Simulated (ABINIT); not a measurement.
# Dielectric function and optical constants of SnS2 (Berndtite-2T)

Aim: the dielectric function of SnS2 (Berndtite-2T), and the optical constants that follow from it. The cell comes from an older database entry, whose edges can differ from later determinations, mostly by under a per cent.

Calculated with ABINIT 10.8.3; DFT, PBE, plane waves with norm-conserving potentials (PseudoDojo 0.4.1), scalar-relativistic, independent-particle linear optical response without local fields.

The database entry behind the starting cell differs from later determinations by our own check (c about 0.5 % short), so it need not match the best structure at ambient conditions.

## Step 1: Starting point

It takes space group P-3m1 (No. 164, trigonal). The conventional cell has a = 3.639 Å, b = 3.639 Å, c = 5.868 Å, α = 90.00°, β = 90.00°, γ = 120.00°. Nearest to Sn lie 6 S at 2.56 Å. Nearest to S lie 3 Sn at 2.56 Å. Farther neighbours and most contacts between anions are not listed.

## Step 2: Ground state, bands and velocity matrix elements

First the ground state: is it a metal or has it a gap?

This step: DFT, PBE, plane waves with norm-conserving potentials (PseudoDojo 0.4.1), scalar-relativistic, ground state, bands at fixed density and velocity matrix elements (ABINIT 10.8.3).

Contents of run.abi:

```
# ground state, bands on a dense mesh, and the derivatives d/dk of the wave functions
ndtset 3

ngkpt1 9 9 4
shiftk1 0.0 0.0 0.0
tolvrs1 1.0d-12
nband1 17
prtden1 1

iscf2 -2
getden2 1
ngkpt2 12 12 6
shiftk2 0.0 0.0 0.0
kptopt2 1
nband2 36
nbdbuf2 4
tolwfr2 1.0d-14

optdriver3 8
wfk_task3 "wfk_ddk"
prtevk3 1
getwfk3 2
getden3 1
iscf3 -2
ngkpt3 12 12 6
shiftk3 0.0 0.0 0.0
kptopt3 1
nband3 36

nshiftk 1
occopt 3
tsmear 0.001837
ecut 35.0
nstep 80
iomode 3
chksymbreak 0
chkprim 0
chksymtnons 0
acell 3*1.0 Angstrom
rprim
  3.639000000000 0.000000000000 0.000000000000
  -1.819500000000 3.151466444400 0.000000000000
  0.000000000000 0.000000000000 5.868000000000
natom 3
ntypat 2
znucl 50 16
typat 1 2 2
xred
  0.000000000000 0.000000000000 0.000000000000
  0.666666666700 0.333333333300 0.750000000000
  0.333333333300 0.666666666700 0.250000000000
pseudos "Sn.upf, S.upf"
```

The run is started by

```sh
$ mpirun -n 4 abinit run.abi
```

Numbers of over 12 decimals in the logs are rounded to 6 here.

The log of the run:

```text
DATASET    1 : space group P-3 m 1 (#164); Bravais hP (primitive hexag.)
 DATASET    2 : space group P-3 m 1 (#164); Bravais hP (primitive hexag.)
 DATASET    3 : space group P-3 m 1 (#164); Bravais hP (primitive hexag.)
            ngfft          40      40      60
                         0.03704    0.03704    0.01852    0.01852    0.03704    0.00617
                         0.00617    0.01852    0.01852    0.01852    0.01852    0.01852
                         0.01852    0.01852    0.01852    0.03704    0.03704    0.03704
                         0.03704    0.03704    0.03704    0.03704    0.03704    0.03704
                         0.01235    0.00309    0.01852    0.01852    0.01852    0.01852
                         0.01852    0.03704    0.03704    0.01852    0.01852    0.03704
                         0.00347    0.00694    0.01389    0.01389    0.01389    0.01389
                         0.00694    0.01389    0.01389    0.00694    0.00694    0.01389
                         0.00231    0.00231    0.00694    0.00694    0.00694    0.00694
                         0.00694    0.00694    0.00694    0.00694    0.00694    0.00694
                         0.00694    0.01389    0.01389    0.01389    0.01389    0.01389
                         0.01389    0.01389    0.01389    0.01389    0.01389    0.01389
                         0.01389    0.01389    0.01389    0.01389    0.01389    0.01389
                         0.00347    0.00694    0.01389    0.01389    0.01389    0.01389
                         0.00694    0.01389    0.01389    0.00694    0.00694    0.01389
                         0.00231    0.00231    0.00694    0.00694    0.00694    0.00694
[...]
== DATASET  1 ==================================================================
 Real(R)+Recip(G) space primitive vectors, cartesian coordinates (Bohr,Bohr^-1):
 R(1)=  6.8767134  0.0000000  0.0000000  G(1)=  0.1454183  0.0839573  0.0000000
 R(2)= -3.4383567  5.9554085  0.0000000  G(2)=  0.0000000  0.1679146  0.0000000
 R(3)=  0.0000000  0.0000000 11.0889129  G(3)=  0.0000000  0.0000000  0.0901802
 Unit cell volume ucvol=  4.5413131E+02 bohr^3
 Angles (23,13,12)=  9.00000000E+01  9.00000000E+01  1.20000000E+02 degrees
 getcut: wavevector=  0.0000  0.0000  0.0000  ngfft=  40  40  60
     iter   Etot(hartree)      deltaE(h)  residm     vres2
 ETOT  1  -100.44419846983    -1.004E+02 4.380E-01 2.708E+02
 ETOT  2  -100.91070406622    -4.665E-01 1.900E-02 6.588E+01
 ETOT  3  -100.91850872294    -7.805E-03 3.217E-03 8.986E-01
 ETOT  4  -100.91858252095    -7.380E-05 2.239E-03 7.011E-02
 ETOT  5  -100.91858650071    -3.980E-06 1.178E-03 2.342E-02
 ETOT  6  -100.91858760414    -1.103E-06 5.934E-04 1.700E-03
 ETOT  7  -100.91858766447    -6.033E-08 9.565E-04 4.186E-05
 ETOT  8  -100.91858766663    -2.165E-09 2.713E-04 7.229E-06
 ETOT  9  -100.91858766725    -6.229E-10 4.951E-04 2.897E-08
 ETOT 10  -100.91858766725    -9.805E-13 1.213E-04 3.867E-10
 ETOT 11  -100.91858766725     9.379E-13 2.067E-04 2.017E-11
 ETOT 12  -100.91858766725    -1.705E-13 5.816E-05 1.757E-12
 ETOT 13  -100.91858766725     1.094E-12 1.163E-04 1.016E-14
 At SCF step   13       vres2   =  1.02E-14 < tolvrs=  1.00E-12 =>converged.
 Cartesian components of stress tensor (hartree/bohr^3)
  sigma(1 1)= -1.58564608E-04  sigma(3 2)=  0.00000000E+00
  sigma(2 2)= -1.58564608E-04  sigma(3 1)=  0.00000000E+00
  sigma(3 3)= -1.44645589E-04  sigma(2 1)=  0.00000000E+00
 Mean square residual over all n,k,spin=   35.086E-08; max=  11.625E-05
 Fermi (or HOMO) energy (hartree) =   0.16527   Average Vxc (hartree)=  -0.36088
 Eigenvalues (hartree) for nkpt=  43  k points:
 kpt#   1, nband= 17, wtk=  0.00309, kpt=  0.0000  0.0000  0.0000 (reduced coord)
  -0.63328   -0.63328   -0.63162   -0.63061   -0.63061   -0.37205   -0.29517   -0.07027
   0.11438    0.11438    0.12409    0.12409    0.13855    0.21032    0.27290    0.33792
   2.00000    2.00000    2.00000    2.00000    2.00000    2.00000    2.00000    2.00000
   2.00000    2.00000    2.00000    2.00000    2.00000    0.00000    0.00000    0.00000
kinetic             :  5.51078116846555E+01
hartree             :  2.82567824740222E+01
xc                  : -2.84562865759217E+01
Ewald energy        : -5.87863436535504E+01
psp_core            :  2.90196295832704E+00
local_psp           : -8.03561521099521E+01
non_local_psp       : -1.95863624426365E+01
internal            : -1.00918587665056E+02
'-kT*entropy'       : -2.19682806892351E-09
total_energy        : -1.00918587667253E+02
total_energy_eV     : -2.74613466841251E+03
 Cartesian components of stress tensor (hartree/bohr^3)
  sigma(1 1)= -1.58564608E-04  sigma(3 2)=  0.00000000E+00
  sigma(2 2)= -1.58564608E-04  sigma(3 1)=  0.00000000E+00
  sigma(3 3)= -1.44645589E-04  sigma(2 1)=  0.00000000E+00
-Cartesian components of stress tensor (GPa)         [Pressure=  4.5286E+00 GPa]
== DATASET  2 ==================================================================
 Real(R)+Recip(G) space primitive vectors, cartesian coordinates (Bohr,Bohr^-1):
 R(1)=  6.8767134  0.0000000  0.0000000  G(1)=  0.1454183  0.0839573  0.0000000
 R(2)= -3.4383567  5.9554085  0.0000000  G(2)=  0.0000000  0.1679146  0.0000000
 R(3)=  0.0000000  0.0000000 11.0889129  G(3)=  0.0000000  0.0000000  0.0901802
 Unit cell volume ucvol=  4.5413131E+02 bohr^3
 Angles (23,13,12)=  9.00000000E+01  9.00000000E+01  1.20000000E+02 degrees
 getcut: wavevector=  0.0000  0.0000  0.0000  ngfft=  40  40  60
 Mean square residual over all n,k,spin=   54.585E-16; max=  99.927E-16
 Eigenvalues (hartree) for nkpt= 100  k points:
 kpt#   1, nband= 36, wtk=  0.00116, kpt=  0.0000  0.0000  0.0000 (reduced coord)
  -0.63328   -0.63328   -0.63162   -0.63061   -0.63061   -0.37205   -0.29517   -0.07027
   0.11438    0.11438    0.12409    0.12409    0.13855    0.21032    0.27290    0.33792
   0.33792    0.46522    0.48630    0.48630    0.53044    0.54754    0.54754    0.56800
   0.58291    0.58291    0.64214    0.66229    0.81311    0.81311    0.87926    0.88320
   0.93034    0.93034    0.99749    0.99750
== DATASET  3 ==================================================================
            ngfft          40      40      60
[...]
0.01389    0.01389    0.01389    0.01389    0.01389    0.01389
                         0.00347    0.00694    0.01389    0.01389    0.01389    0.01389
                         0.00694    0.01389    0.01389    0.00694    0.00694    0.01389
                         0.00231    0.00231    0.00694    0.00694    0.00694    0.00694
                         0.00694    0.00694    0.00694    0.00694    0.00694    0.00694
                         0.00694    0.01389    0.01389    0.01389    0.01389    0.01389
                         0.01389    0.01389    0.01389    0.01389    0.01389    0.01389
                         0.01389    0.01389    0.01389    0.01389    0.01389    0.01389
[shortened to cell, iterations, levels, energies and stress; the echo of variables, forces, comments, warnings and credits are left out]
```

The job ended after 5.9 min (4 MPI ranks of AMD EPYC (Zen 3), shared host; peak memory 0.17 GiB; 23 min of CPU time).

Read-outs, printed or worked out from the files:

| Item | Value |
| --- | --- |
| total energy | -100.9 Ha |
| gap on the k-mesh | 1.405 eV |
| direct gap on the mesh | 1.953 eV |

There is a gap, 1.41 eV on this mesh (points off the mesh can give less), so no carriers' term is needed.

## Step 3: Optical response

The spectrum is a sum over vertical transitions between filled and empty bands at the fixed density, so many empty bands are needed.

This step: DFT, PBE, plane waves with norm-conserving potentials (PseudoDojo 0.4.1), scalar-relativistic, independent-particle linear optical response without local fields (ABINIT 10.8.3).

Contents of optic.abi:

```
&FILES
 ddkfile_1 = 'runo_DS3_1_EVK.nc',
 ddkfile_2 = 'runo_DS3_2_EVK.nc',
 ddkfile_3 = 'runo_DS3_3_EVK.nc',
 wfkfile = 'runo_DS2_WFK.nc'
/
&PARAMETERS
 broadening = 0.001470,
 domega = 0.0014700,
 maxomega = 0.58799,
 scissor = 0.0,
 tolerance = 0.002,
 nband_sum = 32
/
&COMPUTATIONS
 num_lin_comp = 2,
 lin_comp = 11, 33,
 num_nonlin_comp = 0,
 num_linel_comp = 0,
 num_nonlin2_comp = 0
/
```

The run is started by

```sh
$ optic optic.abi
```

The log of the run:

```text

 OPTIC has originally been developed by
 S. Sharma, J. K. Dewhurst and C. Ambrosch-Draxl, Phys. Rev. B 67, 165332 (2003), and
 S. Sharma and C. Ambrosch-Draxl, Physica Scripta T 109 (2004).

 rprimd(bohr)      =   6.87671   0.00000   0.00000
                      -3.43836   5.95541   0.00000
                       0.00000   0.00000  11.08891
 natom             =       3
 nkpt,mband        =     100      36
 ecut              =  35.00000 Ha
 newocc: new Fermi energy is       0.164899 , with nelect=     26.000000, Number of bisection calls: 20
 Fermi level: 4.4871  (eV)

 fermie            =   0.16490 Ha   4.48714 eV
 Scissor shift     =   0.00000 Ha
 Tolerance on closeness to singularities     =   0.00200 Ha
 Smearing factor      =   0.00147 Ha
 Will use the antiresonant approximation (meaning that the antiresonant terms are neglected)
 Will not perform the bands decomposition
 linear coeffs to be calculated :
 11 33
 non-linear coeffs to be calculated :

 electronic part of electro-optic coeffs to be calculated :

 non-linear coeffs (V2) to be calculated :

 linear optic matrix elements will be printed :0
 optic : Call pmat2cart
 No scissor shift to be applied. Returning to main optic routine.
 optic : Call linopt
  linopt            1           1
 calculated the component:           1           1   of dielectric function
  with broadening:         (0.000000,1.46999999999999995E-003)
 and scissors shift:   0.000000
 energy window:   42.596401      eV   1.565389      Ha
  linopt            3           3
 calculated the component:           3           3   of dielectric function
  with broadening:         (0.000000,1.46999999999999995E-003)
 and scissors shift:   0.000000
 energy window:   42.596401      eV   1.565389      Ha
 optic : Call nlinopt
 optic : Call linelop
 optic : Call nonlinopt

================================================================================

 Calculation completed.
-
program: optic
version: 10.8.3
start_datetime:
end_datetime:
overall_cpu_time:           1.0
overall_wall_time:           1.0
mpi_procs: 1
omp_threads: 1
...
```

Elapsed: 1.8 s, on 1 thread; peak memory 0.06 GiB.

Read-outs, printed or worked out from the files:

| Item | Value |
| --- | --- |
| electronic dielectric constant ε∞, mean over x, y and z (by symmetry where fewer were run) | 8.758 |

The Im ε has structure finer than the step of the table below, so its rows give means over 0.5 eV, whole bins alone (the curve runs from 0.0400 to 15.9 eV). Peaks (eV: height): E ∥ x 4.04: 18.0, 4.64: 17.1, 4.92: 15.9, 5.16: 13.9, 5.52: 21.7, 6.36: 12.1, 8.88: 6.88; E ∥ z 2.68: 7.79, 4.96: 9.90, 5.64: 17.4, 5.92: 18.7, 6.36: 20.5, 6.64: 15.1, 6.96: 13.8.

Sum at mesh points, not converged in k; values under the direct gap are tails of Lorentzian lines. The Im ε by photon energy; means over each step:

| photon energy (eV) | E ∥ x | E ∥ z |
| --- | --- | --- |
| 0.5 | 0.0171 | 0.0197 |
| 1.0 | 0.0398 | 0.0497 |
| 1.5 | 0.0888 | 0.136 |
| 2.0 | 0.864 | 2.53 |
| 2.5 | 2.79 | 6.21 |
| 3.0 | 4.61 | 5.59 |
| 3.5 | 5.66 | 3.74 |
| 4.0 | 13.1 | 3.49 |
| 4.5 | 13.6 | 4.33 |
| 5.0 | 13.0 | 7.40 |
| 5.5 | 16.5 | 12.9 |
| 6.0 | 9.85 | 14.5 |
| 6.5 | 9.42 | 15.1 |
| 7.0 | 6.65 | 10.0 |
| 7.5 | 4.71 | 5.69 |
| 8.0 | 3.58 | 3.81 |
| 8.5 | 4.15 | 4.06 |
| 9.0 | 5.12 | 4.90 |
| 9.5 | 3.76 | 4.23 |
| 10.0 | 2.71 | 3.41 |
| 10.5 | 2.15 | 2.65 |
| 11.0 | 1.91 | 1.91 |
| 11.5 | 1.69 | 1.57 |
| 12.0 | 1.28 | 1.41 |
| 12.5 | 1.13 | 1.37 |
| 13.0 | 1.13 | 1.17 |
| 13.5 | 1.01 | 1.00 |
| 14.0 | 0.820 | 0.699 |
| 14.5 | 0.752 | 0.597 |
| 15.0 | 0.547 | 0.483 |
| 15.5 | 0.446 | 0.399 |

The reflectivity at normal incidence has structure finer than the step of the table below, so its rows give means over 0.5 eV, whole bins alone (the curve runs from 0.0400 to 15.9 eV). Peaks (eV: height): E ∥ x 5.76: 57.6, 7.32: 57.2, 9.84: 55.7, 12.00: 55.3, 14.08: 56.7, 14.84: 55.8, 15.32: 56.6; E ∥ z 6.44: 56.6, 7.04: 61.3, 7.36: 61.8, 7.72: 61.8, 10.56: 60.4, 14.08: 61.2, 14.68: 59.1.

Sum at mesh points, not converged in k. Table of reflectivity at normal incidence by photon energy; means over each step:

| photon energy (eV) | E ∥ x (%) | E ∥ z (%) |
| --- | --- | --- |
| 0.5 | 25.1 | 23.9 |
| 1.0 | 25.8 | 24.8 |
| 1.5 | 27.3 | 26.9 |
| 2.0 | 29.9 | 32.2 |
| 2.5 | 32.1 | 31.3 |
| 3.0 | 32.9 | 27.4 |
| 3.5 | 36.1 | 24.2 |
| 4.0 | 42.3 | 24.7 |
| 4.5 | 41.9 | 29.5 |
| 5.0 | 42.2 | 34.8 |
| 5.5 | 49.2 | 41.2 |
| 6.0 | 49.7 | 45.0 |
| 6.5 | 51.0 | 51.9 |
| 7.0 | 49.6 | 54.1 |
| 7.5 | 50.1 | 58.4 |
| 8.0 | 42.8 | 44.9 |
| 8.5 | 30.7 | 34.8 |
| 9.0 | 44.6 | 42.5 |
| 9.5 | 47.3 | 43.2 |
| 10.0 | 50.5 | 46.4 |
| 10.5 | 49.4 | 54.6 |
| 11.0 | 48.9 | 50.9 |
| 11.5 | 46.5 | 51.2 |
| 12.0 | 52.2 | 47.0 |
| 12.5 | 45.5 | 44.8 |
| 13.0 | 44.4 | 49.4 |
| 13.5 | 41.9 | 46.8 |
| 14.0 | 49.6 | 56.9 |
| 14.5 | 46.6 | 52.5 |
| 15.0 | 50.6 | 52.2 |
| 15.5 | 49.8 | 49.9 |

The loss function −Im 1/ε at q → 0 has structure finer than the step of the table below, so its rows give means over 0.5 eV, whole bins alone (the curve runs from 0.0400 to 15.9 eV). Peaks (eV: height): E ∥ x 8.44: 0.307, 13.00: 0.579, 13.48: 0.674, 14.24: 0.735, 15.80: 1.23; E ∥ z 14.40: 0.709, 15.40: 1.13.

Sum at mesh points, not converged in k; values under the direct gap are tails of Lorentzian lines. Loss function −Im 1/ε at q → 0 against energy loss; means over each step:

| energy loss (eV) | E ∥ x | E ∥ z |
| --- | --- | --- |
| 0.5 | 2.1e-4 | 2.7e-4 |
| 1.0 | 4.5e-4 | 6.2e-4 |
| 1.5 | 8.5e-4 | 0.00134 |
| 2.0 | 0.00612 | 0.0135 |
| 2.5 | 0.0168 | 0.0495 |
| 3.0 | 0.0270 | 0.0726 |
| 3.5 | 0.0233 | 0.0591 |
| 4.0 | 0.0417 | 0.0509 |
| 4.5 | 0.0524 | 0.0367 |
| 5.0 | 0.0698 | 0.0397 |
| 5.5 | 0.0540 | 0.0469 |
| 6.0 | 0.0941 | 0.0652 |
| 6.5 | 0.0927 | 0.0636 |
| 7.0 | 0.119 | 0.0825 |
| 7.5 | 0.147 | 0.101 |
| 8.0 | 0.216 | 0.192 |
| 8.5 | 0.243 | 0.230 |
| 9.0 | 0.159 | 0.174 |
| 9.5 | 0.181 | 0.188 |
| 10.0 | 0.201 | 0.199 |
| 10.5 | 0.242 | 0.177 |
| 11.0 | 0.266 | 0.247 |
| 11.5 | 0.316 | 0.280 |
| 12.0 | 0.313 | 0.358 |
| 12.5 | 0.447 | 0.393 |
| 13.0 | 0.467 | 0.375 |
| 13.5 | 0.564 | 0.472 |
| 14.0 | 0.513 | 0.417 |
| 14.5 | 0.616 | 0.590 |
| 15.0 | 0.710 | 0.744 |
| 15.5 | 0.926 | 1.06 |

Optical constants at common wavelengths, from n + ik = √ε:

| wavelength (nm) | n x | k x | R (%) x | 1/α x | n z | k z | R (%) z | 1/α z |
| --- | --- | --- | --- | --- | --- | --- | --- | --- |
| 1550 | 3.04 | 0.005 | 25.5 | 26 µm | 2.95 | 0.006 | 24.4 | 21 µm |
| 1064 | 3.09 | 0.008 | 26.2 | 11 µm | 3.02 | 0.011 | 25.3 | 8.1 µm |
| 532 | 3.53 | 0.212 | 31.3 | 199 nm | 3.23 | 0.811 | 30.3 | 52 nm |
| 450 | 3.64 | 0.447 | 33.0 | 80 nm | 2.85 | 0.781 | 26.2 | 46 nm |
| 365 | 3.85 | 0.819 | 36.4 | 35 nm | 2.86 | 0.753 | 26.1 | 39 nm |
| 308 | 4.25 | 2.006 | 46.3 | 12 nm | 2.84 | 0.593 | 24.7 | 41 nm |
| 248 | 2.81 | 2.598 | 47.2 | 7.6 nm | 3.45 | 1.405 | 36.6 | 14 nm |

Below the direct gap, k and the depth come from the tails of the Lorentzian lines, not from transitions.

Rows near the edge hang on the gap, which this functional as a rule makes too small, and phonon-assisted absorption is left out.

## Step 4: Results

| Property | Result |
| --- | --- |
| electronic dielectric constant ε∞, mean over x, y and z (by symmetry where fewer were run) (independent particles) | 8.76 |

**Reading.** At this level (PBE, independent particles) SnS2 has a mean ε∞ = 8.76 and n = 3.04 at 1550 nm (E ∥ x). On the mesh the gap is 1.41 eV and the least direct gap 1.95 eV, so on this mesh the band edges lie at different points. The static values by axis are 8.95 (x), 8.38 (z). Excitons and phonon-assisted transitions are missing, and so are local fields; PBE gaps are as a rule too small, which pulls the onset down and ε∞ up. Spin-orbit coupling is left out although heavy atoms are present. The sum runs over mesh points 0.18 Å⁻¹ apart with no interpolation, so peaks are partly noise of the mesh and static values carry its error.

[Logs are printed without paths, hosts, clocks, repeated set-up lines and the standing remarks that a program may print on its own settings, such as how far it seeks lower states.]

[Hosts, paths, dates, database ids (printed as entryN), source tags and the programs' standing remarks are cut or masked in the printed files.]
